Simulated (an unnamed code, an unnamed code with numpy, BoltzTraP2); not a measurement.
# Carriers in NaHF2, part 2 of 2

How do electrons and holes move in NaHF2? Find the band edges, their curvature and the transport coefficients against doping.

unnamed code; DFT PBEsol+D3(BJ), scalar-relativistic, plane waves, PAW.

So far, gap on the ground-state mesh (eV): step 2 (a first look on a coarse mesh) 6.41; step 3 (relaxing cell and atoms, k-mesh 6×6×8, smearing width 0.02 eV) 6.68; step 6 (k-mesh 6×6×8, smearing width 0.01 eV, other band count) 6.68.

## Step 8: The same bands in BoltzTraP2

BoltzTraP2 reads the same dense bands, as an independent check.

This step: DFT PBEsol+D3(BJ), scalar-relativistic, plane waves, PAW; rigid bands, constant relaxation time (BoltzTraP2 26.3.1).

Launch:

```sh
btp2 -vv -n 2 interpolate -m 5 -e -0.19 -E 0.19 boltztrap.boltztrap
btp2 -vv -n 2 integrate interpolation.bt2 200:900:200
```

Run time: 6.7 s. Hardware: 2 threads of Arm Neoverse V1, shared host; peak memory 0.46 GiB; 6.9 s of CPU time.

Resolved: 1.6 or more steps of the interpolation mesh to the thermal or Fermi wavevector, and some 400 points in the thermal shell; interpolated between the rows of .condtens and .halltens to the stated doping. Transport, by row, the first 40 of 48 rows:

```
T (K)  doping (cm^-3, + holes)  mu - E_VBM (eV)  S x (uV/K)  S y (uV/K)  S z (uV/K)  sigma/tau x (1/(Ω m s))  sigma/tau y (1/(Ω m s))  sigma/tau z (1/(Ω m s))  kappa_e/tau x (W/(m K s))  kappa_e/tau y (W/(m K s))  kappa_e/tau z (W/(m K s))  R_H xyz, B along z (cm³/C)  resolved by the mesh
  200                 -1.00e21            7.253        -3.4         -10        -0.5                  5.23e19                  4.63e19                  4.74e19                    1.97e14                    2.25e14                    2.10e14                    -0.00558                    no
  200                 -3.00e20            6.951       -60.4       -58.9       -53.4                  1.28e19                  1.33e19                  1.22e19                    6.42e13                    5.64e13                    6.19e13                     -0.0202                    no
  200                 -1.00e20            6.812       -73.4       -99.8       -98.8                  4.87e18                  4.70e18                  4.62e18                    2.22e13                    1.86e13                    2.13e13                     -0.0601                    no
  200                 -3.00e19            6.731      -101.7       -87.3         -95                  1.44e18                  1.50e18                  1.48e18                    5.94e12                    5.24e12                    5.27e12                      -0.196                    no
  200                 -1.00e19            6.697      -176.4      -188.8      -184.7                  5.47e17                  5.30e17                  5.29e17                    1.77e12                    1.41e12                    1.56e12                       -0.56                    no
  200                 -1.00e18            6.647      -395.8      -411.9      -405.2                  4.73e16                  4.29e16                  4.41e16                    1.21e11                    9.95e10                    1.09e11                       -6.94                    no
  200                  1.00e18           0.0935       687.1       691.6       665.7                  4.93e15                  1.32e16                  1.04e15                    1.88e10                    5.06e10                     2.94e9                        6.25                   yes
  200                  1.00e19           0.0536       489.2       493.7       467.7                  4.93e16                  1.32e17                  1.04e16                    1.89e11                    5.09e11                    2.94e10                       0.625                   yes
  200                  3.00e19           0.0342       395.5       399.9       373.8                  1.48e17                  3.97e17                  3.10e16                    5.68e11                    1.53e12                    8.78e10                       0.208                   yes
  200                  1.00e20           0.0117       294.9       298.8       272.5                  4.89e17                  1.32e18                  1.02e17                    1.90e12                    5.12e12                    2.88e11                      0.0623                   yes
  200                  3.00e20           -0.012       208.6       211.1       183.1                  1.45e18                  3.96e18                  2.92e17                    5.72e12                    1.56e13                    8.30e11                      0.0206                   yes
  200                  1.00e21          -0.0475       125.4       126.7          89                  4.68e18                  1.30e19                  8.32e17                    1.94e13                    5.40e13                    2.43e12                     0.00615                    no
  400                 -1.00e21            7.252       -15.1       -16.3         -25                  4.59e19                  4.50e19                  4.45e19                    3.84e14                    3.82e14                    3.83e14                    -0.00575                    no
  400                 -3.00e20            6.943       -65.4       -66.1       -68.3                  1.34e19                  1.29e19                  1.29e19                    1.29e14                    1.19e14                    1.31e14                     -0.0208                    no
  400                 -1.00e20            6.802      -105.9      -108.2        -111                  4.74e18                  4.56e18                  4.72e18                    3.88e13                    3.57e13                    3.65e13                     -0.0613                    no
  400                 -3.00e19            6.716      -178.8      -176.2      -179.2                  1.41e18                  1.36e18                  1.38e18                    1.17e13                    1.15e13                    1.18e13                      -0.211                    no
  400                 -1.00e19            6.665      -263.8        -263        -265                  4.84e17                  4.67e17                  4.72e17                    3.70e12                    3.49e12                    3.63e12                       -0.62                    no
  400                 -1.00e18             6.58      -460.2      -461.3      -462.4                  4.85e16                  4.65e16                  4.71e16                    3.51e11                    3.25e11                    3.40e11                       -6.26                    no
  400                  1.00e18           0.2265       782.9       784.1       732.7                  4.55e15                  1.26e16                  7.19e14                    3.21e10                    8.55e10                     3.27e9                        6.19                   yes
  400                  1.00e19            0.147       584.7       585.8       534.9                  4.55e16                  1.26e17                  7.18e15                    3.23e11                    8.58e11                    3.41e10                       0.619                   yes
  400                  3.00e19           0.1088       490.3       491.4       440.3                  1.36e17                  3.77e17                  2.14e16                    9.71e11                    2.57e12                    1.03e11                       0.206                   yes
  400                  1.00e20           0.0662       387.5       388.4         337                  4.53e17                  1.25e18                  7.05e16                    3.24e12                    8.58e12                    3.43e11                      0.0619                   yes
  400                  3.00e20           0.0253       295.3       295.9       243.3                  1.35e18                  3.74e18                  2.03e17                    9.73e12                    2.58e13                    1.03e12                      0.0206                   yes
  400                  1.00e21          -0.0262       199.2       198.9       143.2                  4.40e18                  1.22e19                  5.87e17                    3.26e13                    8.58e13                    3.52e12                     0.00616                   yes
  600                 -1.00e21             7.25       -33.5       -33.1       -37.7                  4.38e19                  4.30e19                  4.29e19                    5.89e14                    5.63e14                    5.73e14                    -0.00601                    no
  600                 -3.00e20            6.937       -81.8       -81.9       -83.8                  1.36e19                  1.30e19                  1.34e19                    1.79e14                    1.71e14                    1.80e14                     -0.0207                    no
  600                 -1.00e20            6.788      -140.8      -140.7      -141.8                  4.65e18                  4.45e18                  4.62e18                    5.66e13                    5.38e13                    5.51e13                     -0.0622                    no
  600                 -3.00e19             6.69      -228.7      -228.2      -230.4                  1.41e18                  1.35e18                  1.38e18                    1.65e13                    1.59e13                    1.63e13                       -0.21                    no
  600                 -1.00e19            6.622      -317.8      -317.3      -319.5                  4.73e17                  4.54e17                  4.64e17                    5.40e12                    5.17e12                    5.32e12                      -0.627                    no
  600                 -1.00e18            6.498        -514      -513.7      -515.8                  4.75e16                  4.55e16                  4.65e16                    5.32e11                    5.07e11                    5.23e11                       -6.27                    no
  600                  1.00e18           0.3743       836.3       829.6       804.6                  4.26e15                  1.17e16                  5.44e14                    4.40e10                    9.89e10                     8.30e9                        6.12                   yes
  600                  1.00e19           0.2552       638.2       631.3       607.2                  4.26e16                  1.17e17                  5.43e15                    4.46e11                    9.94e11                    8.55e10                       0.612                   yes
  600                  3.00e19           0.1981       543.7       536.7         513                  1.28e17                  3.50e17                  1.63e16                    1.34e12                    2.98e12                    2.58e11                       0.204                   yes
  600                  1.00e20           0.1351       440.4       433.2       410.3                  4.25e17                  1.16e18                  5.37e16                    4.47e12                    9.93e12                    8.68e11                      0.0611                   yes
  600                  3.00e20           0.0759         347       339.4       318.6                  1.27e18                  3.47e18                  1.57e17                    1.34e13                    2.97e13                    2.65e12                      0.0203                   yes
  600                  1.00e21           0.0056       247.3       238.3       226.2                  4.16e18                  1.14e19                  4.78e17                    4.51e13                    9.81e13                    9.25e12                     0.00607                   yes
  800                 -1.00e21            7.246       -48.3       -48.1         -49                  4.29e19                  4.20e19                  4.22e19                    7.86e14                    7.56e14                    7.63e14                    -0.00615                    no
  800                 -3.00e20            6.928      -101.7      -102.1      -102.5                  1.35e19                  1.29e19                  1.34e19                    2.29e14                    2.21e14                    2.26e14                     -0.0208                    no
  800                 -1.00e20             6.77      -171.6      -171.5      -172.2                  4.60e18                  4.40e18                  4.56e18                    7.32e13                    7.03e13                    7.21e13                     -0.0625                    no
  800                 -3.00e19            6.656      -264.7      -264.5        -266                  1.39e18                  1.33e18                  1.38e18                    2.13e13                    2.05e13                    2.10e13                      -0.209                    no
```

Where its mesh resolves the carriers it lies within 1 µV/K of the own sums, in the mean over directions.

## Step 9: Summary of results

| Property | Result |
| --- | --- |
| gap | 6.677 eV, indirect |
| valence-band maximum | Y |
| conduction-band minimum | Γ |
| electron masses (mₑ) | 0.567, 0.602, 0.603 |
| hole masses (mₑ) | 1.96, 4.97, 16.3 |
| Seebeck coefficient at 300 K, n-type 1e19 cm⁻³ (x, y, z) | -231, -231, -234 µV/K |
| Seebeck coefficient at 300 K, p-type 1e19 cm⁻³ (x, y, z) | 546, 548, 507 µV/K |

NaHF2 has an indirect gap of 6.68 eV at this level, from Y to Γ, with conductivity masses of 0.59 mₑ (from the curvature) for electrons and 3.9 mₑ for holes. The conduction valley is nearly isotropic. BoltzTraP2 and the finer own interpolation differ by 0 µV/K in the median over 6 shared points, 1 at most. Between 1e17 and 1e18 cm⁻³ the Seebeck coefficient of holes falls by 198 µV/K, the (k/e) ln 10 = 198 µV/K a decade of a non-degenerate gas. Holes this heavy tend to trap themselves as small polarons, for which band transport fails. Holes in wide-gap halides tend to trap themselves and hop, and such crystals are hard to dope, so the p-type rows are formal. Semilocal functionals usually give gaps that are too small, and light masses that are too light along with them. Heavy hole masses rest on level differences of a few meV, which the changing plane-wave count disturbs at this cutoff; they can be off by a quarter.

[Launcher and loader lines and one remark on files are left out of these logs.]

[Logs are printed without paths, hosts, clocks, repeated set-up lines and the standing remarks that a program may print on its own settings, such as how far it seeks lower states.]

[Hosts, paths, dates, database ids (printed as entryN), source tags and the programs' standing remarks are cut or masked in the printed files.]
